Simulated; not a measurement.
**Electron–phonon scattering in ScGa3 (Pm-3m)**

Question: is the lattice of ScGa3 (Pm-3m) stable, and if so, what are its coupling constant and resistivity?

Calculated with an electronic-structure code; DFT PBEsol, scalar-relativistic, plane waves, PAW.

**Measured values to reproduce.**

For ScGa3 (Ga-flux-grown single crystal, annealed), “Type-I superconductivity in ScGa3 and LuGa3 single crystals” (2012, arxiv:1205.6836) gives, by specific heat, linear fit of Cp/T vs T^2: Sommerfeld coefficient γ (normal-state electronic specific heat coefficient (H = 240 Oe), per …) 7.03 ± 0.08 mJ/(mol K²).

**1. The starting structure**

It takes space group Pm-3m (No. 221, cubic). Conventional cell: a = 4.095 Å, b = 4.095 Å, c = 4.095 Å, α = 90.00°, β = 90.00°, γ = 90.00°. Sc has 12 Ga at 2.90 Å nearest. Ga has 4 Sc at 2.90 Å and 8 Ga at 2.90 Å nearest. Farther neighbours are not listed.

**2. Relaxing cell and atoms**

The structure is brought to rest under this functional.

input.yaml reads:

```yaml
crystal:
  lattice:
    - [4.095, 0.0, 0.0]
    - [0.0, 4.095, 0.0]
    - [0.0, 0.0, 4.095]
  atoms:
    - { symbol: Sc, position: [0.0, 0.0, 0.0] }
    - { symbol: Ga, position: [0.0, 0.5, 0.5] }
    - { symbol: Ga, position: [0.5, 0.0, 0.5] }
    - { symbol: Ga, position: [0.5, 0.5, 0.0] }
kpoints:
  mp_grid: { grid: [8, 8, 8] }
hamiltonian:
  xc: pbesol
scf:
  occupations: { method: gaussian, width: 0.1 }
output:
  forces: true
  stress: true
  eigenvalues: true
  write_density: true
  write_potential: true
  elf: true
  volumetric_format: npy
relax:
  adjacent_minimum: "off"
  f_tol: 0.005
  max_steps: 80
  cell: { stress_tol: 0.05 }
```

Command:

```console
$ dft run input.yaml --threads 8 --pin off --max-ram 16384MiB --backend cpu --events-out ev --progress --plain --runs-dir out
```

Numbers of over 12 decimals in the logs are rounded to 6 here.

The program printed:

```text
Engine: dft, aarch64-unknown-linux-gnu
Pseudopotentials: kind: paw
Pseudopotential: Sc, paw, valence charge 11, recommended cutoff 420 eV (normal), Sc.paw
Pseudopotential: Ga, paw, valence charge 13, recommended cutoff 420 eV (normal), Ga.paw
Functional definition: PBEsol
  exchange = pbesol_x
  correlation = pbesol_c
Crystal: 4 atoms, lattice volume = 68.669 Å³
Basis set: ecut = 420 eV, 1357 PW (Γ), exchange–correlation on 60×60×60 points (8 copies of the dense FFT grid, shifted against one another)
Bands: 30, of which v1, the nominal top of the filled ones, is band 25 counted from 1 (24 counted from 0)
Symmetry: 48 space group operations
Space group: Pm-3m (ITA 221), of the structure as read, at distance tolerance 4.1e-5 Å
k-points: 35 of 512
Non-local potential: Sc, projectors of the file, l = 0: 3, l = 1: 2, l = 2: 3, l = 3: 1
Non-local potential: Ga, projectors of the file, l = 0: 2, l = 1: 2, l = 2: 3, l = 3: 1
PAW form: soft (Blöchl's): semilocal exchange-correlation on the pseudo side does not see the compensation charge
PAW frozen core: Sc, regenerated for the run's functional, and the local potential with it (the file was generated under x = pbe(κ = 0.804, μ = 0.219515), c = pbe(β = 0.066725))
PAW frozen core: Ga, regenerated for the run's functional, and the local potential with it (the file was generated under x = pbe(κ = 0.804, μ = 0.219515), c = pbe(β = 0.066725))
PAW one-centre angular grid: Sc, 590 points (default); XC on 64 Gauss nodes
PAW one-centre angular grid: Ga, 590 points (default); XC on 64 Gauss nodes
Initial density: superposition of atomic densities (neutral atoms: chi_scale 0, normalization atom), corrected by the library's trained network
Initial wavefunctions: pseudopotential atomic-orbital guess
Functional: x = pbesol(κ = 0.804, μ = 0.123457), c = pbesol(β = 0.046)
SCF iter   1: F=—  HF=-13343.185361 eV  |F-HF|=—  |Δ(HF+E_count)|=         —  Δρ=3.80e-3  dr2=1.12e-2  ethr=1.77e-3  ⟨swp⟩=5.5  Hψ=4257  notcnv=0
preconditioner: auto → Resta (q_TF=auto, 2.588 Å⁻¹)  ε∞=4.8  [insulator: Δε(μ)=0.129 eV  Ē_g=15.845 eV  σ=0.100 eV  W_gap=0.62  n_scr=18 (ndim 8)  ℏωp=31.0 eV  f_vac=0.000  D(μ)=1.03/eV (n_scr^D=6)  ε∞_Penn≈4.8]
SCF iter   2: F=—  HF=-13343.181928 eV  |F-HF|=—  |Δ(HF+E_count)|=   3.43e-3  Δρ=1.67e-3  dr2=3.45e-3  ethr=2.24e-5  ⟨swp⟩=2.4  Hψ=2082  notcnv=0
SCF iter   3: F=—  HF=-13343.180998 eV  |F-HF|=—  |Δ(HF+E_count)|=   9.30e-4  Δρ=8.59e-4  dr2=6.36e-4  ethr=6.90e-6  ⟨swp⟩=2.3  Hψ=1820  notcnv=0
SCF iter   4: F=—  HF=-13343.180753 eV  |F-HF|=—  |Δ(HF+E_count)|=   2.45e-4  Δρ=1.81e-4  dr2=3.31e-5  ethr=1.27e-6  ⟨swp⟩=2.0  Hψ=1767  notcnv=0
SCF iter   5: F=—  HF=-13343.180739 eV  |F-HF|=—  |Δ(HF+E_count)|=   1.39e-5  Δρ=8.51e-5  dr2=3.42e-6  ethr=6.63e-8  ⟨swp⟩=2.0  Hψ=1800  notcnv=0
SCF iter   6: F=-13343.180740 eV  HF=-13343.180740 eV  |F-HF|=6.02e-9  |Δ(HF+E_count)|=   4.86e-7  Δρ=1.24e-5  dr2=7.64e-8  ethr=2.00e-10  ⟨swp⟩=7.6  Hψ=6874  notcnv=0
SCF 1 converged in 6 iterations: F = -13343.180740 eV  dr2 = 7.64e-8
  greatest PAW one-centre occupation: 0.998 electrons in one spin orbital (limit 2), on the Sc atom at site 0 (counted from 0), in its partial waves of l = 0
relax step   1: F+E_penalty+E_count = -13343.18073963 eV  Δ(F+E_penalty+E_count) = +0.000e0 eV  max|allowed force component| = 9.782e-29 eV/Å  Δτ_max = 0.0000 Å  P = -2.435 GPa  Ω = 68.669 Å³  (6 SCF iters, dr2 threshold 1.00e-7 eV, accepted)
Crystal: 4 atoms, lattice volume = 65.450 Å³
Basis set: ecut = 420 eV, 1309 PW (Γ), exchange–correlation on 60×60×60 points (8 copies of the dense FFT grid, shifted against one another)
Initial density: handed on by an earlier stage of this run
Initial wavefunctions: those handed on with the density
iter 1 solved again at ethr=8.30e-5 eV; its pass at ethr=3.10e-3 eV (dr2=4.15e-2 eV) is discarded
SCF iter   1: F=—  HF=-13343.202937 eV  |F-HF|=—  |Δ(HF+E_count)|=         —  Δρ=4.97e-3  dr2=4.17e-2  ethr=8.30e-5  ⟨swp⟩=1.0  Hψ=4988  notcnv=0
preconditioner: auto → Kerker (q_TF=auto, 2.609 Å⁻¹)  [metal: Δε(μ)=0.046 eV  Ē_g=15.927 eV  σ=0.100 eV  W_gap=0.25  n_scr=18 (ndim 8)  ℏωp=31.8 eV  f_vac=0.000  D(μ)=1.71/eV (n_scr^D=6)]
SCF iter   2: F=—  HF=-13343.195547 eV  |F-HF|=—  |Δ(HF+E_count)|=   7.39e-3  Δρ=1.87e-3  dr2=5.63e-3  ethr=8.30e-5  ⟨swp⟩=2.0  Hψ=1318  notcnv=0
SCF iter   3: F=—  HF=-13343.194059 eV  |F-HF|=—  |Δ(HF+E_count)|=   1.49e-3  Δρ=1.05e-3  dr2=1.48e-3  ethr=1.13e-5  ⟨swp⟩=2.9  Hψ=1809  notcnv=0
SCF iter   4: F=—  HF=-13343.193626 eV  |F-HF|=—  |Δ(HF+E_count)|=   4.33e-4  Δρ=3.75e-4  dr2=1.15e-4  ethr=2.95e-6  ⟨swp⟩=2.0  Hψ=1774  notcnv=0
SCF iter   5: F=—  HF=-13343.193578 eV  |F-HF|=—  |Δ(HF+E_count)|=   4.75e-5  Δρ=1.38e-4  dr2=1.50e-5  ethr=2.30e-7  ⟨swp⟩=2.0  Hψ=1789  notcnv=0
SCF iter   6: F=—  HF=-13343.193576 eV  |F-HF|=—  |Δ(HF+E_count)|=   2.53e-6  Δρ=3.60e-5  dr2=1.17e-6  ethr=2.99e-8  ⟨swp⟩=2.3  Hψ=1716  notcnv=0
SCF iter   7: F=-13343.193576 eV  HF=-13343.193576 eV  |F-HF|=2.71e-8  |Δ(HF+E_count)|=   1.25e-7  Δρ=1.24e-5  dr2=8.86e-8  ethr=8.00e-10  ⟨swp⟩=8.3  Hψ=7118  notcnv=0
SCF 2 converged in 7 iterations: F = -13343.193576 eV  dr2 = 8.86e-8
relax step   2: F+E_penalty+E_count = -13343.19357566 eV  Δ(F+E_penalty+E_count) = -1.284e-2 eV  max|allowed force component| = 7.836e-29 eV/Å  Δτ_max = 0.0000 Å  P = +1.386 GPa  Ω = 65.450 Å³  energy of the carried Pulay correction = +8.816e-4 eV  (7 SCF iters, dr2 threshold 4.00e-7 eV, accepted)
Crystal: 4 atoms, lattice volume = 66.582 Å³
iter 1 solved again at ethr=1.12e-5 eV; its pass at ethr=3.10e-3 eV (dr2=5.61e-3 eV) is discarded
SCF iter   1: F=—  HF=-13343.199215 eV  |F-HF|=—  |Δ(HF+E_count)|=         —  Δρ=1.80e-3  dr2=5.62e-3  ethr=1.12e-5  ⟨swp⟩=1.0  Hψ=4725  notcnv=0
preconditioner: auto → Kerker (q_TF=auto, 2.601 Å⁻¹)  [metal: Δε(μ)=0.070 eV  Ē_g=16.026 eV  σ=0.100 eV  W_gap=0.36  n_scr=18 (ndim 8)  ℏωp=31.5 eV  f_vac=0.000  D(μ)=1.21/eV (n_scr^D=6)]
SCF iter   2: F=—  HF=-13343.198188 eV  |F-HF|=—  |Δ(HF+E_count)|=   1.03e-3  Δρ=7.26e-4  dr2=9.05e-4  ethr=1.12e-5  ⟨swp⟩=2.0  Hψ=1133  notcnv=0
SCF iter   3: F=—  HF=-13343.197954 eV  |F-HF|=—  |Δ(HF+E_count)|=   2.33e-4  Δρ=3.80e-4  dr2=1.90e-4  ethr=1.81e-6  ⟨swp⟩=2.7  Hψ=1658  notcnv=0
SCF iter   4: F=—  HF=-13343.197904 eV  |F-HF|=—  |Δ(HF+E_count)|=   5.08e-5  Δρ=1.40e-4  dr2=1.63e-5  ethr=3.80e-7  ⟨swp⟩=2.0  Hψ=1788  notcnv=0
SCF iter   5: F=—  HF=-13343.197896 eV  |F-HF|=—  |Δ(HF+E_count)|=   7.15e-6  Δρ=4.95e-5  dr2=2.03e-6  ethr=3.25e-8  ⟨swp⟩=2.0  Hψ=1789  notcnv=0
SCF iter   6: F=-13343.197896 eV  HF=-13343.197896 eV  |F-HF|=6.10e-8  |Δ(HF+E_count)|=   3.63e-7  Δρ=1.17e-5  dr2=1.14e-7  ethr=8.00e-10  ⟨swp⟩=8.6  Hψ=7166  notcnv=0
SCF 3 converged in 6 iterations: F = -13343.197896 eV  dr2 = 1.14e-7
relax step   3: F+E_penalty+E_count = -13343.19789606 eV  Δ(F+E_penalty+E_count) = -4.320e-3 eV  max|allowed force component| = 1.348e-29 eV/Å  Δτ_max = 0.0000 Å  P = -0.055 GPa  Ω = 66.582 Å³  energy of the carried Pulay correction = +5.668e-4 eV  (6 SCF iters, dr2 threshold 4.00e-7 eV, accepted)
[...]
relax step   4: F+E_penalty+E_count = -13343.19791577 eV  Δ(F+E_penalty+E_count) = -1.971e-5 eV  max|allowed force component| = 1.088e-29 eV/Å  Δτ_max = 0.0000 Å  P = -0.001 GPa  Ω = 66.538 Å³  energy of the carried Pulay correction = +5.788e-4 eV  (5 SCF iters, dr2 threshold 7.45e-9 eV, accepted)
Initial wavefunctions: pseudopotential atomic-orbital guess (no wavefunctions were taken with the density)
iter 1 solved again at ethr=3.31e-9 eV; its pass at ethr=3.10e-3 eV (dr2=1.65e-6 eV) is discarded
SCF iter   1: F=—  HF=-13343.197338 eV  |F-HF|=—  |Δ(HF+E_count)|=         —  Δρ=3.82e-5  dr2=2.73e-7  ethr=3.31e-9  ⟨swp⟩=3.0  Hψ=6804  notcnv=0
preconditioner: auto → Kerker (q_TF=auto, 2.601 Å⁻¹)  [metal: Δε(μ)=0.105 eV  Ē_g=15.987 eV  σ=0.100 eV  W_gap=0.45  n_scr=18 (ndim 8)  ℏωp=31.5 eV  f_vac=0.000  D(μ)=1.30/eV (n_scr^D=6)]
SCF iter   2: F=—  HF=-13343.197340 eV  |F-HF|=—  |Δ(HF+E_count)|=   2.84e-6  Δρ=3.77e-5  dr2=4.26e-7  ethr=5.47e-10  ⟨swp⟩=2.0  Hψ=1609  notcnv=0
SCF iter   3: F=—  HF=-13343.197340 eV  |F-HF|=—  |Δ(HF+E_count)|=   1.17e-8  Δρ=1.19e-5  dr2=4.45e-8  ethr=5.47e-10  ⟨swp⟩=2.0  Hψ=1735  notcnv=0
SCF iter   4: F=—  HF=-13343.197340 eV  |F-HF|=—  |Δ(HF+E_count)|=   4.68e-8  Δρ=2.06e-6  dr2=3.07e-9  ethr=8.90e-11  ⟨swp⟩=2.0  Hψ=1783  notcnv=0
SCF iter   5: F=—  HF=-13343.197340 eV  |F-HF|=—  |Δ(HF+E_count)|=   3.44e-9  Δρ=9.33e-7  dr2=4.76e-10  ethr=6.13e-12  ⟨swp⟩=2.0  Hψ=1790  notcnv=0
SCF iter   6: F=-13343.197340 eV  HF=-13343.197340 eV  |F-HF|=9.09e-12  |Δ(HF+E_count)|=  4.91e-10  Δρ=1.83e-7  dr2=2.09e-11  ethr=1.00e-12  ⟨swp⟩=3.4  Hψ=4861  notcnv=0
SCF 5 converged in 6 iterations: F = -13343.197340 eV  dr2 = 2.09e-11
relax step   5: F+E_penalty+E_count = -13343.19734038 eV  Δ(F+E_penalty+E_count) = +5.754e-4 eV  max|allowed force component| = 6.475e-30 eV/Å  Δτ_max = 0.0000 Å  P = -0.001 GPa  Ω = 66.538 Å³  stress off target by 7.55e-4 GPa  SCF on the basis re-selected at this cell (its energy is not comparable with the rows above)  (6 SCF iters)
basis re-selected at this cell: Δ(F+E_penalty+E_count) = +5.754e-4 eV, ΔP = +0.001 GPa vs the last step (what re-selecting the basis moved, of the pressure what is left beyond the Pulay correction that the steps carried, after the strain that the cell walked since its last selection, with what the two solves' SCF thresholds leave and, on support functions, any second-order correction that the steps lacked; it is no m [...]
SCF converged after 6 iterations
Free energy (F): -13343.197340 eV
Harris-Foulkes:  -13343.197340 eV  (|F-HF|=9.09e-12)
Internal energy: -13343.190850 eV  (E = F + TS)
E sigma→0 (E₀):  -13343.194095 eV
Entropy (-TS):   -0.006490 eV (-1.623 meV/atom)
Fermi energy:    12.246384 eV
--- Per-component energies (eV) ---
  E_band       = -151.637592
  E_kinetic    = 613.730060
  E_local      = -5775.169037  (includes V_loc(G=0)·N_el)
  E_nonlocal   = 1355.859964
  E_hartree    = 2650.556449
  E_xc         = -313.700944
  E_vxc        = -308.918290  (∫ρ·V_xc dr)
  E_paw        = -6773.766776  (= ΣΔE_a)
  E_vpaw       = -1338.253184  (= ΣTr[D̂ρ^β])
  E_aug_tail   = -0.000323  (compensation charges beyond the density's cutoff)
  E_ewald      = -5103.418202
  E_core_change = 2.717959  (= ΣΔE_core)
  E_smearing   = -0.006490  (= −TS)
  E_closure    = 0.000000  (closes the sum)
  Σ components = -13343.197340   (vs F -13343.197340, Δ=0.00e0)
--- Forces (eV/Å), atoms counted from 1 ---
  atom   1  Sc    -0.00000000    -0.00000000     0.00000000
  atom   2  Ga    -0.00000000     0.00000000     0.00000000
  atom   3  Ga     0.00000000    -0.00000000    -0.00000000
  atom   4  Ga     0.00000000     0.00000000     0.00000000
  max |Σ_I F_I| component: 9.86e-30 eV/Å
--- Stress (GPa, compression-positive) ---
       -0.000755      -0.000000       0.000000
        0.000000      -0.000755      -0.000000
        0.000000      -0.000000      -0.000755
  P = ⅓ Tr σ = -0.0008 GPa (-0.008 kbar)
--- Band table (eV; the first three rows and the last of 35) ---
  k-point 0: bands = [... 21 lower, 9.0295, 10.1834, 10.1834, 10.1834, 13.9792, 13.9792, 13.9792, 15.2892, ... 1 higher]
  k-point 1: bands = [... 21 lower, 9.1514, 10.2313, 10.2313, 11.0808, 13.8545, 13.8545, 13.9946, 14.9023, ... 1 higher]
  k-point 2: bands = [... 21 lower, 9.5195, 10.3408, 10.3408, 12.1464, 13.4623, 13.6747, 13.6747, 14.0324, ... 1 higher]
  k-point 34: bands = [... 21 lower, 6.4966, 7.5223, 9.0681, 9.0681, 9.0681, 14.6344, 14.8085, 14.8085, ... 1 higher]
--- Relaxed structure (4 steps of the walk, 4 accepted, 1 SCFs on fresh bases) ---
  F+E_penalty+E_count = -13343.19734038 eV   max|allowed force component| = 6.475e-30 eV/Å   (the final SCF, on the basis selected at the relaxed cell)
  cell:  # Å, volume = 66.5385 Å³
    - [4.052200, 0, 0]
    - [0, 4.052200, 0]
    - [0, 0, 4.052200]
  atoms:
    - { symbol: Sc, position: [0, 0, 0] }
    - { symbol: Ga, position: [0, 0.5, 0.5] }
    - { symbol: Ga, position: [0.5, 0, 0.5] }
    - { symbol: Ga, position: [0.5, 0.5, 0] }
```

Wall time 3.8 s (8 threads of Arm Neoverse V1, shared host); peak memory 0.41 GiB; 25 s of CPU time.

Relaxation path:

| step | energy less that of the first step (eV) | largest force component (eV/Å) | pressure (GPa) | volume (Å³) |
| --- | --- | --- | --- | --- |
| 1 | 0.0000 | 0.0000 | -2.44 | 68.67 |
| 2 | -0.0128 | 0.0000 | 1.39 | 65.45 |
| 3 | -0.0172 | 0.0000 | -0.05 | 66.58 |
| 4 | -0.0172 | 0.0000 | 0.00 | 66.54 |
| 5* | -0.0166 | 0.0000 | 0.00 | 66.54 |

Relaxation steps marked * repeat the geometry before them on a plane-wave basis chosen anew for their cell, so energy and pressure can jump there.

Forces are held to the 48 operations that the run works with; a distortion that breaks them can't arise in this run.

| conventional cell, symmetrised | before | after | change |
| --- | --- | --- | --- |
| a (Å) | 4.095 | 4.052 | -1.0 % |
| b (Å) | 4.095 | 4.052 | -1.0 % |
| c (Å) | 4.095 | 4.052 | -1.0 % |
| volume (Å³/atom) | 17.17 | 16.63 | -3.1 % |

The relaxed structure:

```xyz
4
Lattice="4.0522 0.0000 0.0000 0.0000 4.0522 0.0000 0.0000 0.0000 4.0522" Properties=species:S:1:pos:R:3 pbc="T T T"
Sc    0.0000    0.0000    0.0000
Ga    0.0000    2.0261    2.0261
Ga    2.0261    0.0000    2.0261
Ga    2.0261    2.0261    0.0000
```

This step gave:

```yaml
pressure: -7.55e-4 GPa
volume_per_atom: 16.63 Å³
metallic_on_mesh: yes
gap_on_the_k_mesh: 0 eV
```

ELF in the ac plane at fractional y = 0.000, with atoms of Sc and Ga within 0.2 Å of it. It is the smooth field of the valence electrons, not physical close to the nuclei.

Ten even steps from '_' (0.04) to '@' (0.72), each cell a mean:
```
==%%@@--__::--==--..__++@@**
@@@@**....--++++==::__::%%@@
**==....--++++++++++::..::++
..__..--++============::____
....--++==--::..::--==++::..
::--++++--::____..::==++==--
--==++==--..__::__..==++++==
--==++++--..______::==++++--
..::==++==--....::--==++--::
____::==++==------==++--..__
==--....==++++==++++--....--
@@%%==..::==++++++--....**@@
**%%%%--__::====--..__==@@%%
__**@@==__..----::....**@@==
```
Columns run along a (4.1 Å), rows up along c (4.1 Å). Atoms in or near the plane, at fractional coordinates: Sc at (0.00, 0.00), Ga at (0.50, 0.50).

Valence density in the ac plane at fractional y = 0.000, with atoms of Sc and Ga within 0.2 Å of it. It is the smooth field of the valence electrons, not physical close to the nuclei.

Ten steps, logarithmic in the rise over the least value, from '_' (0 e/Å³) to '@' (42 e/Å³), each cell a mean:
```
**++--..______________::==++
++==::________________..--==
::..____________________..::
____________......__________
________....----::..________
________..--**##++::..______
________..==@@@@##--..______
________..==%%@@**--..______
________..::====--..________
__________..........________
....______________________..
==--..__________________::--
++++--..______________..==++
**++==..______________::++**
```
Columns run along a (4.1 Å), rows up along c (4.1 Å). Atoms in or near the plane, at fractional coordinates: Sc at (0.00, 0.00), Ga at (0.50, 0.50).

Electrostatic potential energy in the ac plane at fractional y = 0.000, with atoms of Sc and Ga within 0.2 Å of it. With pseudopotentials it is smooth inside the atoms' cores, unlike the true potential.

Ten even steps from '0' (-47 eV) to '9' (14 eV), each cell a mean:
```
00479999998620
23689999998752
67889999999876
88999887889988
99998665678999
99997655568999
99996555557999
99997555568999
99998655668999
99998876789999
77899999999887
45789999999864
00579999998730
00479999998620
```
Columns run along a (4.1 Å; values clipped at the 3rd and 97th percentile), rows up along c (4.1 Å). Atoms in or near the plane, at fractional coordinates: Sc at (0.00, 0.00), Ga at (0.50, 0.50).

The largest force is now zero by symmetry and the largest stress component 7.6e-4 GPa, small enough for phonons.

[end of part 1 of 5]

[Logs are printed without paths, hosts, clocks, repeated set-up lines and the standing remarks that a program may print on its own settings, such as how far it seeks lower states.]

[Hosts, paths, dates, database ids (printed as entryN), source tags and the programs' standing remarks are cut or masked in the printed files.]
